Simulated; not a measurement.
# BaThO3: band edges against volume, part 2 of 3

How does the volume move the gap of BaThO3?

DFT PBEsol, scalar-relativistic, plane waves, PAW.

So far, gap on the ground-state mesh (eV): step 2 (the cell as tabulated) 2.90; step 3 (smearing width 0.01 eV, other band count) 2.90.

The database entry behind the starting cell is an old determination (1934), so it need not match the best structure at ambient conditions.

### Step 4. Another volume, V/V0 1.05

The next volume of the series.

The cell differs from the one that the last finished run ended in (a 4.480 → 4.553 Å, b 4.480 → 4.553 Å, c 4.480 → 4.553 Å).

The input, input.yaml:

```yaml
crystal:
  lattice:
    - [4.5534556785, 0.0, 0.0]
    - [0.0, 4.5534556785, 0.0]
    - [0.0, 0.0, 4.5534556785]
  atoms:
    - { symbol: Ba, position: [0.0, 0.0, 0.0] }
    - { symbol: Th, position: [0.5, 0.5, 0.5] }
    - { symbol: O, position: [0.5, 0.5, 0.0] }
    - { symbol: O, position: [0.0, 0.5, 0.5] }
    - { symbol: O, position: [0.5, 0.0, 0.5] }
kpoints:
  mp_grid: { grid: [6, 6, 6] }
hamiltonian:
  xc: pbesol
scf:
  occupations: { method: gaussian, width: 0.02 }
output:
  forces: true
  stress: true
  eigenvalues: true
```

On the command line:

```bash
$ dft run input.yaml --threads 4 --pin off --max-ram 9216MiB --backend cpu --events-out ev --progress --plain --runs-dir out
```

Numbers of over 12 decimals in the logs are rounded to 6 here.

Log:

```text
[...]
Crystal: 5 atoms, lattice volume = 94.411 Å³
Basis set: ecut = 420 eV, 1839 PW (Γ), exchange–correlation on 64×64×64 points (8 copies of the dense FFT grid, shifted against one another)
Bands: 25, of which v1, the nominal top of the filled ones, is band 20 counted from 1 (19 counted from 0)
Symmetry: 48 space group operations
[...]
k-points: 20 of 216
[...]
SCF iter   1: F=—  HF=-20610.124050 eV  |F-HF|=—  |Δ(HF+E_count)|=         —  Δρ=1.53e-2  dr2=2.00e-1  ethr=1.77e-3  ⟨swp⟩=7.6  Hψ=2822  notcnv=0
[...]
SCF iter   3: F=—  HF=-20610.075495 eV  |F-HF|=—  |Δ(HF+E_count)|=   4.12e-3  Δρ=1.11e-3  dr2=1.42e-3  ethr=4.77e-5  ⟨swp⟩=2.7  Hψ=790  notcnv=0
automatic band count: iteration 3 solves 24 bands in place of 25: the levels show a gap, and the empty bands left out lie too high to hold charge; the band table lists the bands solved (type scf.n_extra_bands for more)
SCF iter   4: F=—  HF=-20610.075320 eV  |F-HF|=—  |Δ(HF+E_count)|=   1.74e-4  Δρ=4.11e-4  dr2=1.15e-4  ethr=3.56e-6  ⟨swp⟩=3.4  Hψ=992  notcnv=0
[...]
SCF iter   7: F=-20610.075133 eV  HF=-20610.075133 eV  |F-HF|=2.89e-8  |Δ(HF+E_count)|=   4.49e-8  Δρ=5.01e-6  dr2=4.10e-8  ethr=2.50e-10  ⟨swp⟩=3.6  Hψ=2092  notcnv=0
SCF 1 converged in 7 iterations: F = -20610.075133 eV  dr2 = 4.10e-8
[...]
SCF converged after 7 iterations
Free energy (F): -20610.075133 eV
[...]
Internal energy: -20610.075133 eV  (E = F + TS)
E sigma→0 (E₀):  -20610.075133 eV
Fermi energy:    10.819653 eV
[...]
--- Stress (GPa, compression-positive) ---
       -0.815558      -0.000000       0.000000
        0.000000      -0.815558       0.000000
        0.000000       0.000000      -0.815558
  P = ⅓ Tr σ = -0.8156 GPa (-8.156 kbar)
--- Band table (eV; the first three rows and the last of 20) ---
  k-point 0: bands = [... 16 lower, 7.4988, 9.2960, 9.2960, 9.2960, 12.3431, 12.4425, 12.4425, 12.8772]
  k-point 1: bands = [... 16 lower, 7.4320, 8.6002, 9.2435, 9.2435, 12.7213, 12.7643, 12.9200, 12.9956]
  k-point 2: bands = [... 16 lower, 7.2802, 7.4469, 9.1558, 9.1558, 13.3274, 13.3636, 13.4405, 14.1912]
  k-point 19: bands = [... 16 lower, 6.5244, 8.4376, 8.4376, 8.4376, 13.2195, 13.2195, 13.2195, 14.1384]
```

Wall time 0.88 s (4 threads of Arm Neoverse V2, shared host); peak memory 0.48 GiB; 2.9 s of CPU time.

Numbers from this step:

| Property | Result |
| --- | --- |
| free energy | -20610.0751 eV |
| pressure | -0.8156 GPa |
| energy per atom | -4122.0150 eV |
| volume per atom | 18.88 Å³/atom |
| gap on the ground-state mesh | 3.047 eV |
| direct gap on the ground-state mesh | 3.047 eV |

Between step 2 and this run (V/V0 1.05) the value for the gap on the ground-state mesh moves from 2.90 eV to 3.05 eV.

### Step 5. Bands over the whole zone, V/V0 1.05

A mesh of 8×8×8 points at fixed density shows where the extrema lie and feeds the interpolation.

input.yaml, the sections that differ from step 4:

```yaml
kpoints:
  mp_grid: { grid: [6, 6, 6] }
  band_path:
    path:
      - [[0.0, 0.0, 0.0], [0.0, 0.5, 0.0], [0.5, 0.5, 0.0], [0.0, 0.0, 0.0], [0.5, 0.5, 0.5], [0.0, 0.5, 0.0]]
      - [[0.5, 0.5, 0.5], [0.5, 0.5, 0.0]]
    npoints: 8
scf:
  occupations: { method: gaussian, width: 0.01 }
  n_extra_bands: 11
output:
  eigenvalues: true
  boltztrap: { nscf_kmesh: [8, 8, 8] }
checkpoint:
  read: start.run
  write: ck
  compress: false
  write_wavefunctions: false
  write_every: 100000
# crystal, hamiltonian: as in step 4
```

Log:

```text
[...]
Crystal: 5 atoms, lattice volume = 94.411 Å³
Basis set: ecut = 420 eV, 1839 PW (Γ)
Bands: 31, of which v1, the nominal top of the filled ones, is band 20 counted from 1 (19 counted from 0)
Symmetry: 48 space group operations
[...]
k-points: 20 of 216
[...]
SCF iter   3: F=-20610.075228 eV  HF=-20610.075228 eV  |F-HF|=3.83e-9  |Δ(HF+E_count)|=   2.60e-9  Δρ=2.78e-6  dr2=6.07e-9  ethr=5.08e-11  ⟨swp⟩=1.1  Hψ=1608  notcnv=0
SCF 1 converged in 3 iterations: F = -20610.075228 eV  dr2 = 6.07e-9
[...]
SCF converged after 3 iterations
Free energy (F): -20610.075228 eV
[...]
Internal energy: -20610.075228 eV  (E = F + TS)
E sigma→0 (E₀):  -20610.075228 eV
Fermi energy:    10.819577 eV
[...]
--- Band table (eV; the first three rows and the last of 20) ---
  k-point 0: bands = [... 16 lower, 7.4987, 9.2959, 9.2959, 9.2959, 12.3432, 12.4426, 12.4426, 12.8772, ... 7 higher]
  k-point 1: bands = [... 16 lower, 7.4319, 8.6001, 9.2434, 9.2434, 12.7214, 12.7645, 12.9201, 12.9956, ... 7 higher]
  k-point 2: bands = [... 16 lower, 7.2801, 7.4468, 9.1557, 9.1557, 13.3274, 13.3637, 13.4406, 14.1912, ... 7 higher]
  k-point 19: bands = [... 16 lower, 6.5244, 8.4375, 8.4375, 8.4375, 13.2195, 13.2195, 13.2195, 14.1383, ... 7 higher]
```

The job ended after 2.2 s (4 threads; peak memory 0.47 GiB).

This step gave:

```yaml
free_energy: -20610.0752 eV
```

The electronic bands at the labelled points (eV, zero at the Fermi level of the run; v1 is the highest filled band, c1 the lowest empty one):

```
    point     v4     v3     v2     v1    c1    c2    c3    c4
        Γ  -3.32  -1.52  -1.52  -1.52  1.52  1.62  1.62  2.06
  halfway  -3.46  -2.86  -1.62  -1.62  2.21  2.27  2.32  2.72
        X  -3.63  -3.63  -1.70  -1.70  2.86  2.90  2.99  3.22
  halfway  -3.53  -3.09  -2.73  -1.77  3.21  3.26  3.29  3.52
        M  -3.29  -3.29  -2.42  -1.81  2.88  3.65  3.94  3.94
  halfway  -3.21  -2.98  -2.68  -1.71  2.43  2.89  3.00  3.00
        Γ  -3.32  -1.52  -1.52  -1.52  1.52  1.62  1.62  2.06
  halfway  -2.97  -2.91  -2.80  -2.80  2.69  2.69  2.80  3.77
        R  -4.29  -2.38  -2.38  -2.38  2.40  2.40  2.40  3.32
  halfway  -3.10  -2.95  -2.77  -2.77  2.88  3.12  3.28  3.68
        X  -3.63  -3.63  -1.70  -1.70  2.86  2.90  2.99  3.22
jump to R  -4.29  -2.38  -2.38  -2.38  2.40  2.40  2.40  3.32
  halfway  -3.23  -2.78  -2.78  -2.40  2.77  3.03  3.03  3.61
        M  -3.29  -3.29  -2.42  -1.81  2.88  3.65  3.94  3.94
```

The path shows a direct gap of 3.05 eV (valence top at Γ, conduction bottom at Γ).

### Step 6. Curvature at the band edges, V/V0 1.05

input.yaml, the sections that differ from step 5:

```yaml
kpoints:
  mp_grid: { grid: [6, 6, 6] }
output:
  eigenvalues: true
  eigenstates:
    kpoints:
      - [0.0, 0.0, 0.0]
      - [0.00579764, 0.0, 0.0]
      - [0.0, 0.00579764, 0.0]
      - [0.0, 0.0, 0.00579764]
      - [0.00409955, 0.00409955, 0.0]
      - [0.00409955, -0.00409955, 0.0]
      - [0.00409955, 0.0, 0.00409955]
      - [0.00409955, 0.0, -0.00409955]
      [... 151 more points cut here ...]
# crystal, hamiltonian, scf, checkpoint: as in step 5
```

Log:

```text
[...]
Crystal: 5 atoms, lattice volume = 94.411 Å³
Basis set: ecut = 420 eV, 1839 PW (Γ)
Bands: 31, of which v1, the nominal top of the filled ones, is band 20 counted from 1 (19 counted from 0)
Symmetry: 48 space group operations
[...]
k-points: 20 of 216
[...]
--- Band table (eV; the first three rows and the last of 20) ---
  k-point 0: bands = [... 16 lower, 7.4987, 9.2959, 9.2959, 9.2959, 12.3432, 12.4426, 12.4426, 12.8772, ... 7 higher]
  k-point 1: bands = [... 16 lower, 7.4319, 8.6001, 9.2434, 9.2434, 12.7214, 12.7645, 12.9201, 12.9956, ... 7 higher]
  k-point 2: bands = [... 16 lower, 7.2801, 7.4468, 9.1557, 9.1557, 13.3274, 13.3637, 13.4406, 14.1912, ... 7 higher]
  k-point 19: bands = [... 16 lower, 6.5244, 8.4375, 8.4375, 8.4375, 13.2195, 13.2195, 13.2195, 14.1383, ... 7 higher]
[key lines of the parts left out:]
SCF converged after 3 iterations
Free energy (F): -20610.075228 eV
Fermi energy:    10.819577 eV
```

It took 4.1 s on 4 threads; peak memory 0.55 GiB.

Principal masses from central differences at 0.008 and 0.03 1/Å; none where several bands meet, where no mass tensor could be fitted or where the gap at the point is too small for a parabola. Band extrema:

```
      band  point    k1    k2    k3  valleys in the zone  degeneracy  E - E_VBM (eV)  direct gap there (eV)  m1 (m_e)  m2 (m_e)  m3 (m_e)  DOS mass of one valley (m_e)  conductivity mass (m_e)  non-parabolicity (1/eV)
conduction      Γ     0     0     0                    1           1           3.047                  3.047     0.354     0.354     0.354                         0.354                    0.354                        -
conduction      R  -0.5  -0.5  -0.5                    1           3           3.924                  4.782         -         -         -                             -                        -                        -
   valence      Γ     0     0     0                    1           3               0                  3.047         -         -         -                             -                        -                        -
```

At V/V0 = 1.05 the gap is 3.05 eV, from Γ to Γ, against 2.90 eV (Γ to Γ) at 1.

### Step 7. Another volume, V/V0 1.025

The next volume of the series.

The cell differs from the one that the last finished run ended in (a 4.553 → 4.517 Å, b 4.553 → 4.517 Å, c 4.553 → 4.517 Å).

The input, input.yaml:

```yaml
crystal:
  lattice:
    - [4.5170264725, 0.0, 0.0]
    - [0.0, 4.5170264725, 0.0]
    - [0.0, 0.0, 4.5170264725]
  atoms:
    - { symbol: Ba, position: [0.0, 0.0, 0.0] }
    - { symbol: Th, position: [0.5, 0.5, 0.5] }
    - { symbol: O, position: [0.5, 0.5, 0.0] }
    - { symbol: O, position: [0.0, 0.5, 0.5] }
    - { symbol: O, position: [0.5, 0.0, 0.5] }
kpoints:
  mp_grid: { grid: [6, 6, 6] }
hamiltonian:
  xc: pbesol
scf:
  occupations: { method: gaussian, width: 0.02 }
output:
  forces: true
  stress: true
  eigenvalues: true
```

Log:

```text
[...]
Crystal: 5 atoms, lattice volume = 92.163 Å³
Basis set: ecut = 420 eV, 1791 PW (Γ), exchange–correlation on 64×64×64 points (8 copies of the dense FFT grid, shifted against one another)
Bands: 25, of which v1, the nominal top of the filled ones, is band 20 counted from 1 (19 counted from 0)
Symmetry: 48 space group operations
[...]
k-points: 20 of 216
[...]
k-point 0: bands = [... 16 lower, 7.7554, 9.7208, 9.7208, 9.7208, 12.7521, 12.7521, 12.7662, 13.2118, ... 1 higher]
  k-point 1: bands = [... 16 lower, 7.6855, 9.0000, 9.6618, 9.6618, 13.0604, 13.0850, 13.3333, 13.3334, ... 1 higher]
  k-point 2: bands = [... 16 lower, 7.5248, 7.7597, 9.5644, 9.5644, 13.6749, 13.7263, 13.7844, 14.5799, ... 1 higher]
  k-point 19: bands = [... 16 lower, 6.8443, 8.7105, 8.7105, 8.7105, 13.5759, 13.5759, 13.5759, 14.5559, ... 1 higher]
[key lines of the parts left out:]
SCF converged after 7 iterations
Free energy (F): -20610.066266 eV
Fermi energy:    11.236442 eV
P = ⅓ Tr σ = 2.1299 GPa (21.299 kbar)
```

It took 0.9 s on 4 threads; peak memory 0.48 GiB; 2.9 s of CPU time.

The run ends at a pressure of 2.13 GPa.

### Step 8. Band mesh and path, V/V0 1.025

input.yaml, the sections that differ from step 7:

```yaml
kpoints:
  mp_grid: { grid: [6, 6, 6] }
  band_path:
    path:
      - [[0.0, 0.0, 0.0], [0.0, 0.5, 0.0], [0.5, 0.5, 0.0], [0.0, 0.0, 0.0], [0.5, 0.5, 0.5], [0.0, 0.5, 0.0]]
      - [[0.5, 0.5, 0.5], [0.5, 0.5, 0.0]]
    npoints: 8
scf:
  occupations: { method: gaussian, width: 0.01 }
  n_extra_bands: 11
output:
  eigenvalues: true
  boltztrap: { nscf_kmesh: [8, 8, 8] }
checkpoint:
  read: start.run
  write: ck
  compress: false
  write_wavefunctions: false
  write_every: 100000
# crystal, hamiltonian: as in step 7
```

Log:

```text
[...]
Crystal: 5 atoms, lattice volume = 92.163 Å³
Basis set: ecut = 420 eV, 1791 PW (Γ)
Bands: 31, of which v1, the nominal top of the filled ones, is band 20 counted from 1 (19 counted from 0)
Symmetry: 48 space group operations
[...]
k-points: 20 of 216
[...]
--- Band table (eV; the first three rows and the last of 20) ---
  k-point 0: bands = [... 16 lower, 7.7553, 9.7207, 9.7207, 9.7207, 12.7522, 12.7522, 12.7663, 13.2118, ... 7 higher]
  k-point 1: bands = [... 16 lower, 7.6854, 8.9999, 9.6617, 9.6617, 13.0605, 13.0851, 13.3333, 13.3334, ... 7 higher]
  k-point 2: bands = [... 16 lower, 7.5247, 7.7596, 9.5643, 9.5643, 13.6749, 13.7264, 13.7845, 14.5798, ... 7 higher]
  k-point 19: bands = [... 16 lower, 6.8443, 8.7104, 8.7104, 8.7104, 13.5759, 13.5759, 13.5759, 14.5558, ... 7 higher]
[key lines of the parts left out:]
SCF converged after 3 iterations
Free energy (F): -20610.066362 eV
Fermi energy:    11.236434 eV
```

Run time: 2.2 s. Hardware: 4 threads; peak memory 0.47 GiB; 7.8 s of CPU time.

Electronic bands along the path, in eV, zero at the Fermi level of the run; v1 is the highest filled band, c1 the lowest empty one:

```
    point     v4     v3     v2     v1    c1    c2    c3    c4
        Γ  -3.48  -1.52  -1.52  -1.52  1.52  1.52  1.53  1.98
  halfway  -3.63  -2.91  -1.63  -1.63  2.15  2.19  2.24  2.73
        X  -3.82  -3.82  -1.71  -1.71  2.81  2.87  2.93  3.17
  halfway  -3.70  -3.16  -2.88  -1.79  3.16  3.23  3.26  3.49
        M  -3.43  -3.43  -2.57  -1.84  2.84  3.61  3.93  3.93
  halfway  -3.36  -3.03  -2.77  -1.72  2.35  2.84  2.94  2.99
        Γ  -3.48  -1.52  -1.52  -1.52  1.52  1.52  1.53  1.98
  halfway  -3.07  -3.02  -2.91  -2.91  2.62  2.62  2.77  3.75
        R  -4.39  -2.53  -2.53  -2.53  2.34  2.34  2.34  3.32
  halfway  -3.15  -3.07  -2.93  -2.91  2.84  3.09  3.25  3.63
        X  -3.82  -3.82  -1.71  -1.71  2.81  2.87  2.93  3.17
jump to R  -4.39  -2.53  -2.53  -2.53  2.34  2.34  2.34  3.32
  halfway  -3.29  -2.93  -2.93  -2.55  2.73  2.99  2.99  3.62
        M  -3.43  -3.43  -2.57  -1.84  2.84  3.61  3.93  3.93
```

The path shows a direct gap of 3.03 eV (valence top at Γ, conduction bottom at Γ).

### Step 9. Effective masses, V/V0 1.025

input.yaml, the sections that differ from step 8:

```yaml
kpoints:
  mp_grid: { grid: [6, 6, 6] }
output:
  eigenvalues: true
  eigenstates:
    kpoints:
      - [0.0, 0.0, 0.0]
      - [0.005751257, 0.0, 0.0]
      - [0.0, 0.005751257, 0.0]
      - [0.0, 0.0, 0.005751257]
      - [0.004066753, 0.004066753, 0.0]
      - [0.004066753, -0.004066753, 0.0]
      - [0.004066753, 0.0, 0.004066753]
      - [0.004066753, 0.0, -0.004066753]
      [... 151 more points cut here ...]
# crystal, hamiltonian, scf, checkpoint: as in step 8
```

Log:

```text
[...]
Crystal: 5 atoms, lattice volume = 92.163 Å³
Basis set: ecut = 420 eV, 1791 PW (Γ)
Bands: 31, of which v1, the nominal top of the filled ones, is band 20 counted from 1 (19 counted from 0)
Symmetry: 48 space group operations
[...]
k-points: 20 of 216
[...]
--- Band table (eV; the first three rows and the last of 20) ---
  k-point 0: bands = [... 16 lower, 7.7553, 9.7207, 9.7207, 9.7207, 12.7522, 12.7522, 12.7663, 13.2118, ... 7 higher]
  k-point 1: bands = [... 16 lower, 7.6854, 8.9999, 9.6617, 9.6617, 13.0605, 13.0851, 13.3333, 13.3334, ... 7 higher]
  k-point 2: bands = [... 16 lower, 7.5247, 7.7596, 9.5643, 9.5643, 13.6749, 13.7264, 13.7845, 14.5798, ... 7 higher]
  k-point 19: bands = [... 16 lower, 6.8443, 8.7104, 8.7104, 8.7104, 13.5759, 13.5759, 13.5759, 14.5558, ... 7 higher]
[key lines of the parts left out:]
SCF converged after 3 iterations
Free energy (F): -20610.066362 eV
Fermi energy:    11.236434 eV
```

It took 4.1 s on 4 threads; peak memory 0.55 GiB; 16 s of CPU time.

Principal masses from central differences at 0.008 and 0.03 1/Å; none where several bands meet, where no mass tensor could be fitted or where the gap at the point is too small for a parabola. Band extrema:

```
      band  point    k1    k2    k3  valleys in the zone  degeneracy  E - E_VBM (eV)  direct gap there (eV)  m1 (m_e)  m2 (m_e)  m3 (m_e)  DOS mass of one valley (m_e)  conductivity mass (m_e)  non-parabolicity (1/eV)
conduction      Γ     0     0     0                    1           2           3.032                  3.032         -         -         -                             -                        -                        -
conduction      R  -0.5  -0.5  -0.5                    1           3           3.855                  4.866         -         -         -                             -                        -                        -
   valence      Γ     0     0     0                    1           3               0                  3.032         -         -         -                             -                        -                        -
```

At V/V0 = 1.025 the gap is 3.03 eV, from Γ to Γ, against 3.05 eV (Γ to Γ) at 1.05.

### Step 10. Another volume, V/V0 0.975

The next volume of the series.

The cell differs from the one that the last finished run ended in (a 4.517 → 4.442 Å, b 4.517 → 4.442 Å, c 4.517 → 4.442 Å).

The input, input.yaml:

```yaml
crystal:
  lattice:
    - [4.4423511612, 0.0, 0.0]
    - [0.0, 4.4423511612, 0.0]
    - [0.0, 0.0, 4.4423511612]
  atoms:
    - { symbol: Ba, position: [0.0, 0.0, 0.0] }
    - { symbol: Th, position: [0.5, 0.5, 0.5] }
    - { symbol: O, position: [0.5, 0.5, 0.0] }
    - { symbol: O, position: [0.0, 0.5, 0.5] }
    - { symbol: O, position: [0.5, 0.0, 0.5] }
kpoints:
  mp_grid: { grid: [6, 6, 6] }
hamiltonian:
  xc: pbesol
scf:
  occupations: { method: gaussian, width: 0.02 }
output:
  forces: true
  stress: true
  eigenvalues: true
```

Log:

```text
[...]
Crystal: 5 atoms, lattice volume = 87.668 Å³
Basis set: ecut = 420 eV, 1743 PW (Γ), exchange–correlation on 60×60×60 points (8 copies of the dense FFT grid, shifted against one another)
Bands: 25, of which v1, the nominal top of the filled ones, is band 20 counted from 1 (19 counted from 0)
Symmetry: 48 space group operations
[...]
k-points: 20 of 216
[...]
k-point 0: bands = [... 16 lower, 8.3096, 10.6491, 10.6491, 10.6491, 13.4128, 13.4128, 13.6805, 13.9257, ... 1 higher]
  k-point 1: bands = [... 16 lower, 8.2329, 9.8800, 10.5769, 10.5769, 13.7586, 13.7696, 14.0533, 14.2525, ... 1 higher]
  k-point 2: bands = [... 16 lower, 8.0528, 8.4571, 10.4565, 10.4565, 14.4143, 14.4954, 14.5190, 15.4098, ... 1 higher]
  k-point 19: bands = [... 16 lower, 7.5453, 9.2978, 9.2978, 9.2978, 14.3382, 14.3382, 14.3382, 15.4452, ... 1 higher]
[key lines of the parts left out:]
SCF converged after 7 iterations
Free energy (F): -20609.910895 eV
Fermi energy:    12.030952 eV
P = ⅓ Tr σ = 9.2169 GPa (92.169 kbar)
```

The job ended after 0.86 s (4 threads; peak memory 0.47 GiB; 2.8 s of CPU time).

The run ends at a pressure of 9.22 GPa.

### Step 11. Band mesh and path, V/V0 0.975

input.yaml, the sections that differ from step 10:

```yaml
kpoints:
  mp_grid: { grid: [6, 6, 6] }
  band_path:
    path:
      - [[0.0, 0.0, 0.0], [0.0, 0.5, 0.0], [0.5, 0.5, 0.0], [0.0, 0.0, 0.0], [0.5, 0.5, 0.5], [0.0, 0.5, 0.0]]
      - [[0.5, 0.5, 0.5], [0.5, 0.5, 0.0]]
    npoints: 8
scf:
  occupations: { method: gaussian, width: 0.01 }
  n_extra_bands: 11
output:
  eigenvalues: true
  boltztrap: { nscf_kmesh: [8, 8, 8] }
checkpoint:
  read: start.run
  write: ck
  compress: false
  write_wavefunctions: false
  write_every: 100000
# crystal, hamiltonian: as in step 10
```

Log:

```text
[...]
Crystal: 5 atoms, lattice volume = 87.668 Å³
Basis set: ecut = 420 eV, 1743 PW (Γ)
Bands: 31, of which v1, the nominal top of the filled ones, is band 20 counted from 1 (19 counted from 0)
Symmetry: 48 space group operations
[...]
k-points: 20 of 216
[...]
--- Band table (eV; the first three rows and the last of 20) ---
  k-point 0: bands = [... 16 lower, 8.3094, 10.6489, 10.6489, 10.6489, 13.4129, 13.4129, 13.6806, 13.9257, ... 7 higher]
  k-point 1: bands = [... 16 lower, 8.2327, 9.8798, 10.5767, 10.5767, 13.7587, 13.7698, 14.0533, 14.2525, ... 7 higher]
  k-point 2: bands = [... 16 lower, 8.0527, 8.4569, 10.4564, 10.4564, 14.4143, 14.4955, 14.5191, 15.4098, ... 7 higher]
  k-point 19: bands = [... 16 lower, 7.5451, 9.2977, 9.2977, 9.2977, 14.3383, 14.3383, 14.3383, 15.4452, ... 7 higher]
[key lines of the parts left out:]
SCF converged after 3 iterations
Free energy (F): -20609.910830 eV
Fermi energy:    12.030918 eV
```

Wall time 2.1 s (4 threads); peak memory 0.45 GiB.

(Part 2 of 3 ends here.)

[Launcher and loader lines and one remark on files are left out of these logs.]

[Logs are printed without paths, hosts, clocks, repeated set-up lines and the standing remarks that a program may print on its own settings, such as how far it seeks lower states.]

[Hosts, paths, dates, database ids (printed as entryN), source tags and the programs' standing remarks are cut or masked in the printed files.]
